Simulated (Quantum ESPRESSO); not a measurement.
# Bands by layer and vacuum level of the (110) face of bcc Na (6-atom slab), part 7 of 9

How far below the vacuum do the levels of the (110) face of bcc Na (6-atom slab) lie, and where along the normal do they sit?

Quantum ESPRESSO 7.5; DFT, PBEsol, plane waves, ultrasoft GBRV pseudopotentials, scalar-relativistic.

So far, work function, upper face (eV): step 5 (planar potential and vacuum level) 2.80; step 9 (before relaxation: planar potential) 2.82.

## (11) Before relaxation: bands

The bands are solved at chosen points on the fixed potential, and their plane-wave coefficients give each state's share by layer.

Contents of bands.in:

```
&control
  calculation = 'bands'
  prefix = 'pes'
  outdir = './tmp'
  pseudo_dir = './pp'
  verbosity = 'high'
/
&system
  ibrav = 0
  nat = 6
  ntyp = 1
  ecutwfc = 40.0
  ecutrho = 200.0
  occupations = 'smearing'
  nbnd = 41
  smearing = 'fd'
  degauss = 0.00367
/
&electrons
  conv_thr = 3.6e-08
  mixing_beta = 0.3
  electron_maxstep = 120
  mixing_mode = 'local-TF'
  diago_full_acc = .true.
/
ATOMIC_SPECIES
Na 22.9898 na_pbesol_v1.5.uspp.F.UPF
CELL_PARAMETERS angstrom
 3.708320779 0.000000000 0.000000000
 -4.944427705 3.496238359 0.000000000
 0.000000000 0.000000000 28.139156185
ATOMIC_POSITIONS crystal
Na 1.000000000 1.000000000 0.769005156
Na 1.000000000 0.500000000 0.661403093
Na 1.000000000 1.000000000 0.553801031
Na 1.000000000 0.500000000 0.446198969
Na 1.000000000 1.000000000 0.338596907
Na 1.000000000 0.500000000 0.230994844
K_POINTS crystal
40
 0.50000000 0.00000000 0.00000000 1
 0.45833333 0.00000000 0.00000000 1
 0.41666667 0.00000000 0.00000000 1
 0.37500000 0.00000000 0.00000000 1
 0.33333333 0.00000000 0.00000000 1
 0.29166667 0.00000000 0.00000000 1
 ! [... 32 more points ...]
 0.05000000 0.05000000 0.00000000 1
 0.02500000 0.02500000 0.00000000 1
```

Command:

```sh
OMP_NUM_THREADS=1 mpirun -n 4 pw.x -nk 4 -in bands.in > bands.out
```

What it wrote:

```text
[banner, memory and clock lines left out]
Program PWSCF v.7.5 starts

          URL

     Atomic positions and unit cell read from directory:
     ./tmp/pes.save/

     Message from routine setup:
     using ibrav=0 with symmetry is DISCOURAGED, use correct ibrav instead

     G-vector sticks info

     bravais-lattice index     =            0
     lattice parameter (alat)  =       7.0077  a.u.
     unit-cell volume          =    2461.9884 (a.u.)^3
     number of atoms/cell      =            6
     number of atomic types    =            1
     number of electrons       =        54.00
     number of Kohn-Sham states=           41
     kinetic-energy cutoff     =      40.0000  Ry
     charge density cutoff     =     200.0000  Ry
     Exchange-correlation= SLA  PW   PSX  PSC
                           (   1   4  10   8   0   0   0)

     celldm(1)=   7.007711  celldm(2)=   0.000000  celldm(3)=   0.000000
     celldm(4)=   0.000000  celldm(5)=   0.000000  celldm(6)=   0.000000

     crystal axes: (cart. coord. in units of alat)
               a(1) = (   1.000000   0.000000   0.000000 )
               a(2) = (  -1.333333   0.942809   0.000000 )
               a(3) = (   0.000000   0.000000   7.588113 )

     reciprocal axes: (cart. coord. in units 2 pi/alat)
               b(1) = (  1.000000  1.414214 -0.000000 )
               b(2) = (  0.000000  1.060660  0.000000 )
               b(3) = (  0.000000 -0.000000  0.131785 )

     PseudoPot. # 1 for Na read from file:
     ./pp/na_pbesol_v1.5.uspp.F.UPF
     Pseudo is Ultrasoft, Zval =  9.0
     Generated by new atomic code, or converted to UPF format
     Using radial grid of  819 points,  5 beta functions with:
                l(1) =   0
                l(2) =   0
                l(3) =   1
                l(4) =   1
                l(5) =   2
     Q(r) pseudized with  8 coefficients,  rinner =    1.250   1.250   1.250
                                                       1.250   1.250

     atomic species   valence    mass     pseudopotential
     Na                9.00    22.98980     Na( 1.00)

      4 Sym. Ops., with inversion, found ( 2 have fractional translation)

                                    s                        frac. trans.

      isym =  1     identity

 cryst.   s( 1) = (     1          0          0      )
                  (     0          1          0      )
                  (     0          0          1      )

 cart.    s( 1) = (  1.0000000 -0.0000000  0.0000000 )
                  (  0.0000000  1.0000000  0.0000000 )
                  (  0.0000000  0.0000000  1.0000000 )

      isym =  2     180 deg rotation - cart. axis [0,0,1]

 cryst.   s( 2) = (    -1          0          0      )
                  (     0         -1          0      )
                  (     0          0          1      )

 cart.    s( 2) = ( -1.0000000  0.0000000  0.0000000 )
                  (  0.0000000 -1.0000000  0.0000000 )
                  (  0.0000000  0.0000000  1.0000000 )

      isym =  3     inversion

 cryst.   s( 3) = (    -1          0          0      )    f =(  0.0000000 )
                  (     0         -1          0      )       ( -0.5000000 )
                  (     0          0         -1      )       (  0.0000000 )

 cart.    s( 3) = ( -1.0000000  0.0000000  0.0000000 )    f =(  0.6666667 )
                  (  0.0000000 -1.0000000  0.0000000 )       ( -0.4714045 )
                  (  0.0000000  0.0000000 -1.0000000 )       (  0.0000000 )

      isym =  4     inv. 180 deg rotation - cart. axis [0,0,1]

 cryst.   s( 4) = (     1          0          0      )    f =(  0.0000000 )
                  (     0          1          0      )       ( -0.5000000 )
                  (     0          0         -1      )       (  0.0000000 )

 cart.    s( 4) = (  1.0000000 -0.0000000  0.0000000 )    f =(  0.6666667 )
                  (  0.0000000  1.0000000  0.0000000 )       ( -0.4714045 )
                  (  0.0000000  0.0000000 -1.0000000 )       (  0.0000000 )

   Cartesian axes

     site n.     atom                  positions (alat units)
         1        Na     tau(   1) = (  -0.3333333   0.9428090   5.8352978  )
         2        Na     tau(   2) = (   0.3333333   0.4714045   5.0188012  )
         3        Na     tau(   3) = (  -0.3333333   0.9428090   4.2023047  )
         4        Na     tau(   4) = (   0.3333333   0.4714045   3.3858081  )
         5        Na     tau(   5) = (  -0.3333333   0.9428090   2.5693115  )
         6        Na     tau(   6) = (   0.3333333   0.4714045   1.7528149  )

   Crystallographic axes

     site n.     atom                  positions (cryst. coord.)
         1        Na     tau(   1) = (  1.0000000  1.0000000  0.7690052  )
         2        Na     tau(   2) = (  1.0000000  0.5000000  0.6614031  )
         3        Na     tau(   3) = (  1.0000000  1.0000000  0.5538010  )
         4        Na     tau(   4) = (  1.0000000  0.5000000  0.4461990  )
         5        Na     tau(   5) = (  1.0000000  1.0000000  0.3385969  )
         6        Na     tau(   6) = (  1.0000000  0.5000000  0.2309948  )

     number of k points=    40  Fermi-Dirac smearing, width (Ry)=  0.0037
                       cart. coord. in units 2pi/alat
        k(    1) = (   0.5000000   0.7071068   0.0000000), wk =   0.0500000
        k(    2) = (   0.4583333   0.6481812   0.0000000), wk =   0.0500000
        k(    3) = (   0.4166667   0.5892557   0.0000000), wk =   0.0500000
        k(    4) = (   0.3750000   0.5303301   0.0000000), wk =   0.0500000
        k(    5) = (   0.3333333   0.4714045   0.0000000), wk =   0.0500000
        k(    6) = (   0.2916667   0.4124790   0.0000000), wk =   0.0500000
        k(    7) = (   0.2500000   0.3535534   0.0000000), wk =   0.0500000
        k(    8) = (   0.2083333   0.2946278   0.0000000), wk =   0.0500000
        k(    9) = (   0.1666667   0.2357023   0.0000000), wk =   0.0500000
        k(   10) = (   0.1250000   0.1767767   0.0000000), wk =   0.0500000
        k(   11) = (   0.0833333   0.1178511   0.0000000), wk =   0.0500000
        k(   12) = (   0.0416667   0.0589256   0.0000000), wk =   0.0500000
        k(   13) = (   0.0000000   0.0000000   0.0000000), wk =   0.0500000
        k(   14) = (   0.0000000   0.0662913   0.0000000), wk =   0.0500000
        k(   15) = (   0.0000000   0.1325825   0.0000000), wk =   0.0500000
        k(   16) = (   0.0000000   0.1988738   0.0000000), wk =   0.0500000
[...]
cryst. coord.
[...]
k(   33) = (   0.2000000   0.2000000   0.0000000), wk =   0.0500000
        k(   34) = (   0.1750000   0.1750000   0.0000000), wk =   0.0500000
        k(   35) = (   0.1500000   0.1500000   0.0000000), wk =   0.0500000
        k(   36) = (   0.1250000   0.1250000   0.0000000), wk =   0.0500000
        k(   37) = (   0.1000000   0.1000000   0.0000000), wk =   0.0500000
        k(   38) = (   0.0750000   0.0750000   0.0000000), wk =   0.0500000
        k(   39) = (   0.0500000   0.0500000   0.0000000), wk =   0.0500000
        k(   40) = (   0.0250000   0.0250000   0.0000000), wk =   0.0500000

     Dense  grid:   117637 G-vectors     FFT dimensions: (  32,  54, 240)

     Smooth grid:    83929 G-vectors     FFT dimensions: (  30,  48, 216)

     Dynamical RAM for                 wfc:       6.58 MB

     Dynamical RAM for     wfc (w. buffer):       6.58 MB

     Dynamical RAM for           str. fact:       1.79 MB

     Dynamical RAM for           local pot:       0.00 MB

     Dynamical RAM for          nlocal pot:      12.52 MB

     Dynamical RAM for                qrad:       0.81 MB

     Dynamical RAM for          rho,v,vnew:      14.88 MB

     Dynamical RAM for           G-vectors:       7.37 MB

     Dynamical RAM for          h,s,v(r/c):       0.31 MB

     Dynamical RAM for          <psi|beta>:       0.05 MB

     Dynamical RAM for                 psi:      13.16 MB

     Dynamical RAM for                hpsi:      13.16 MB

     Dynamical RAM for                spsi:      13.16 MB

     Dynamical RAM for      wfcinit/wfcrot:      13.20 MB

     Dynamical RAM for           addusdens:      51.61 MB

     The potential is recalculated from file :
     ./tmp/pes.save/charge-density

     Starting wfcs are   30 randomized atomic wfcs +   11 random wfcs

     Band Structure Calculation
     Davidson diagonalization with overlap

     Computing kpt #:     1  of    10 on this pool

     Computing kpt #:     2  of    10 on this pool

     Computing kpt #:     3  of    10 on this pool

     Computing kpt #:     4  of    10 on this pool

     Computing kpt #:     5  of    10 on this pool

     Computing kpt #:     6  of    10 on this pool

     Computing kpt #:     7  of    10 on this pool

     Computing kpt #:     8  of    10 on this pool

     Computing kpt #:     9  of    10 on this pool

     Computing kpt #:    10  of    10 on this pool

     ethr =  6.67E-11,  avg # of iterations = 50.6

     End of band structure calculation

          k = 0.5000 0.7071 0.0000 ( 10536 PWs)   bands (ev):

   -53.0922 -53.0922 -52.8736 -52.8736 -52.8653 -52.8646 -25.1859 -25.1859
   -25.1837 -25.1837 -25.1724 -25.1724 -24.9726 -24.9724 -24.9651 -24.9638
   -24.9633 -24.9614 -24.9593 -24.9572 -24.9558 -24.9507 -24.9481 -24.9396
     0.7439   0.9761   1.1881   1.3819   1.4520   1.8948   1.9611   2.4931
     2.7057   3.1966   3.5912   3.9004   4.4186   4.6249   4.7081   4.9346
     4.9413

          k = 0.4583 0.6482 0.0000 ( 10556 PWs)   bands (ev):

   -53.0922 -53.0922 -52.8736 -52.8736 -52.8653 -52.8647 -25.1854 -25.1854
   -25.1837 -25.1837 -25.1725 -25.1725 -24.9721 -24.9720 -24.9646 -24.9638
   -24.9636 -24.9610 -24.9590 -24.9584 -24.9548 -24.9516 -24.9474 -24.9398
     0.7964   1.0286   1.2442   1.4345   1.5063   1.9444   2.0139   2.5266
     2.7586   3.1457   3.4192   3.6445   4.0991   4.3237   4.4156   4.4754
     4.6752

          k = 0.4167 0.5893 0.0000 ( 10578 PWs)   bands (ev):

   -53.0922 -53.0922 -52.8736 -52.8736 -52.8653 -52.8648 -25.1841 -25.1841
   -25.1838 -25.1838 -25.1727 -25.1727 -24.9708 -24.9706 -24.9642 -24.9639
   -24.9633 -24.9600 -24.9598 -24.9584 -24.9535 -24.9530 -24.9463 -24.9405
     0.9538   1.1863   1.4100   1.5925   1.6650   2.0785   2.1722   2.4123
     2.5444   2.5867   2.9176   3.4710   3.7398   3.8044   3.9108   4.4198
     4.6388

          k = 0.3750 0.5303 0.0000 ( 10586 PWs)   bands (ev):

   -53.0923 -53.0923 -52.8737 -52.8737 -52.8653 -52.8649 -25.1841 -25.1841
[...]
4.4625

          k = 0.3333 0.4714 0.0000 ( 10596 PWs)   bands (ev):

[...]
4.2974

          k = 0.2917 0.4125 0.0000 ( 10572 PWs)   bands (ev):

[...]
4.7497

          k = 0.2500 0.3536 0.0000 ( 10538 PWs)   bands (ev):

[...]
4.6178

          k = 0.2083 0.2946 0.0000 ( 10536 PWs)   bands (ev):

[...]
5.0817

          k = 0.1667 0.2357 0.0000 ( 10496 PWs)   bands (ev):

[...]
5.4160

          k = 0.1250 0.1768 0.0000 ( 10488 PWs)   bands (ev):

[...]
6.0605

          k = 0.0833 0.1179 0.0000 ( 10480 PWs)   bands (ev):

[...]
7.0285

          k = 0.0417 0.0589 0.0000 ( 10433 PWs)   bands (ev):

[...]
7.6006

          k = 0.0000 0.0000 0.0000 ( 10449 PWs)   bands (ev):

[...]
8.2167

          k = 0.0000 0.0663 0.0000 ( 10457 PWs)   bands (ev):

[...]
7.5936

          k = 0.0000 0.1326 0.0000 ( 10476 PWs)   bands (ev):

[...]
7.1728

          k = 0.0000 0.1989 0.0000 ( 10474 PWs)   bands (ev):

[...]
6.1223

[...]
k = 0.2000 0.4950 0.0000 ( 10564 PWs)   bands (ev):

[...]
4.6904

          k = 0.1750 0.4331 0.0000 ( 10556 PWs)   bands (ev):

[...]
4.8316

          k = 0.1500 0.3712 0.0000 ( 10527 PWs)   bands (ev):

[...]
5.1382

          k = 0.1250 0.3094 0.0000 ( 10501 PWs)   bands (ev):

[...]
5.4446

          k = 0.1000 0.2475 0.0000 ( 10488 PWs)   bands (ev):

[...]
5.9257

          k = 0.0750 0.1856 0.0000 ( 10490 PWs)   bands (ev):

[...]
6.3015

          k = 0.0500 0.1237 0.0000 ( 10473 PWs)   bands (ev):

[...]
-24.9506 -24.9482 -24.9482 -24.9466 -24.9417 -24.9405 -24.9399 -24.9396
    -2.9342  -2.6735  -2.2272  -1.6043  -0.8253   0.0630   0.8121   1.9889
     2.4612   3.5810   3.5991   5.4111   5.4670   6.1307   6.3722   6.7846
     7.2944

          k = 0.0250 0.0619 0.0000 ( 10444 PWs)   bands (ev):

   -53.0935 -53.0935 -52.8749 -52.8749 -52.8667 -52.8659 -25.1875 -25.1875
   -25.1623 -25.1623 -25.1612 -25.1612 -24.9656 -24.9621 -24.9535 -24.9533
   -24.9508 -24.9472 -24.9472 -24.9456 -24.9408 -24.9405 -24.9388 -24.9388
    -3.0843  -2.8230  -2.3758  -1.7516  -0.9711  -0.0808   0.6744   1.8482
     2.3183   3.4435   3.4642   5.2976   5.3446   7.2063   7.4419   7.5498
     7.5954

     XML data file, pseudopotentials, collected wavefunctions

                                        0.00s GPU  (     586 calls)
```

It took 75 s on 4 MPI ranks of Arm Neoverse V1, shared host; 5 min of CPU time.

A(k,E), total over k along the path and E. Zero: Fermi level.

Ten even steps from '_' (0.01 eV⁻¹) to '@' (6.39 eV⁻¹), each cell a mean:
```
--==**##--::______::----==------__..**====--::..____..----==
==##++++..::::::::::--==::==++--::::--======::::::::::::==::
++##@@==::__::::::..::========....::--====::....::::....====
######::::..______..::======--::....--====::..________::--==
++----::..::::....::::----==--::..::::**==::..::....::..::==
..__::::::........::..--##++::......::==--..............::++
______--....::::::..::--**==::::::::--::--::....::::....::++
______::::::......::::--..::--::::----__::::........::..--::
______..--::..::..::::::____--------______--::..::::..::--__
________--::::::::::--..______....________::::::::::::--::__
________..--::::::--::____________________..--::::::::--____
__________::--------________________________..--------..____
____________::--::____________________________..----..______
____________________________________________________________
____________________________________________________________
____________________________________________________________
____________________________________________________________
____________________________________________________________
____________________________________________________________
____________________________________________________________
____________________________________________________________
____________________________________________________________
```
Columns: k along the path (Å⁻¹) from 0 to 5.53 (not evenly spaced); rows upwards: E (eV) from -7.7 to 3.18.

Peaks of A(k,E) at the labelled points: for each region the eleven nearest the zero at most, each over 6 % of that point's highest, and the highest may be left out; weight and spread sum the levels within three half widths or 0.3 eV, so near peaks share levels. Peaks of the spectral function, the first 40 of 87 rows:

| point | weight on | E (eV) | A (1/eV) | weight near the peak | rms spread of levels (eV) |
| --- | --- | --- | --- | --- | --- |
| (½,0) | total | 1.08 | 4.098 | 5 | 0.261 |
| (½,0) | total | 1.46 | 5.449 | 4 | 0.185 |
| (½,0) | total | 2 | 4.824 | 2 | 0.033 |
| (½,0) | total | 2.58 | 3.452 | 2 | 0.106 |
| (½,0) | total | 2.74 | 3.42 | 2 | 0.106 |
| (½,0) | top | 1.06 | 0.592 | 0.541 | 0.23 |
| (½,0) | top | 1.48 | 1.02 | 0.649 | 0.194 |
| (½,0) | top | 2 | 1.103 | 0.474 | 0.033 |
| (½,0) | top | 2.58 | 0.77 | 0.435 | 0.106 |
| (½,0) | middle | 0.82 | 0.699 | 0.57 | 0.219 |
| (½,0) | middle | 1.28 | 0.934 | 0.57 | 0.111 |
| (½,0) | middle | 1.4 | 0.916 | 0.57 | 0.111 |
| (½,0) | middle | 1.96 | 0.769 | 0.335 | 0.1 |
| (½,0) | middle | 2.76 | 0.559 | 0.264 | 0.089 |
| Γ | total | -3.04 | 2.823 | 2 | 0.131 |
| Γ | total | -2.82 | 2.946 | 2 | 0.131 |
| Γ | total | -2.36 | 2.59 | 2 | 0.224 |
| Γ | total | -1.74 | 2.413 | 1 | 0 |
| Γ | total | -0.96 | 2.332 | 1 | 0 |
| Γ | total | -0.06 | 2.327 | 1 | 0 |
| Γ | total | 0.7 | 2.302 | 1 | 0 |
| Γ | total | 1.88 | 2.415 | 1 | 0 |
| Γ | total | 2.34 | 2.429 | 1 | 0 |
| Γ | top | -2.8 | 0.476 | 0.484 | 0.269 |
| Γ | top | -2.36 | 0.605 | 0.424 | 0.221 |
| Γ | top | -1.74 | 0.567 | 0.239 | 0 |
| Γ | top | -0.96 | 0.488 | 0.208 | 0 |
| Γ | top | -0.06 | 0.56 | 0.242 | 0 |
| Γ | top | 0.7 | 0.578 | 0.253 | 0 |
| Γ | top | 1.88 | 0.584 | 0.251 | 0 |
| Γ | top | 2.34 | 0.414 | 0.162 | 0 |
| Γ | middle | -3.06 | 0.62 | 0.291 | 0.06 |
| Γ | middle | -2.36 | 0.581 | 0.271 | 0.107 |
| Γ | middle | -1.74 | 0.18 | 0.059 | 0 |
| Γ | middle | -0.96 | 0.446 | 0.2 | 0 |
| Γ | middle | -0.06 | 0.206 | 0.083 | 0 |
| Γ | middle | 0.7 | 0.275 | 0.121 | 0 |
| Γ | middle | 1.86 | 0.284 | 0.126 | 0 |
| Γ | middle | 2.32 | 0.109 | 0.034 | 0 |
| (0,½) | total | 0.04 | 5.807 | 4 | 0.122 |

Levels are drawn here with a half width of 0.15 eV, so heights of A(k,E) don't compare between steps with other widths.

(Continued in part 8 of 9.)

[Logs are printed without paths, hosts, clocks, repeated set-up lines and the standing remarks that a program may print on its own settings, such as how far it seeks lower states.]

[Hosts, paths, dates, database ids (printed as entryN), source tags and the programs' standing remarks are cut or masked in the printed files.]

[Maps of the electrostatic potential energy from the unnamed code leave out the sawtooth potential of an applied field or a dipole correction, so their vacuum need not be flat; work functions include it.]
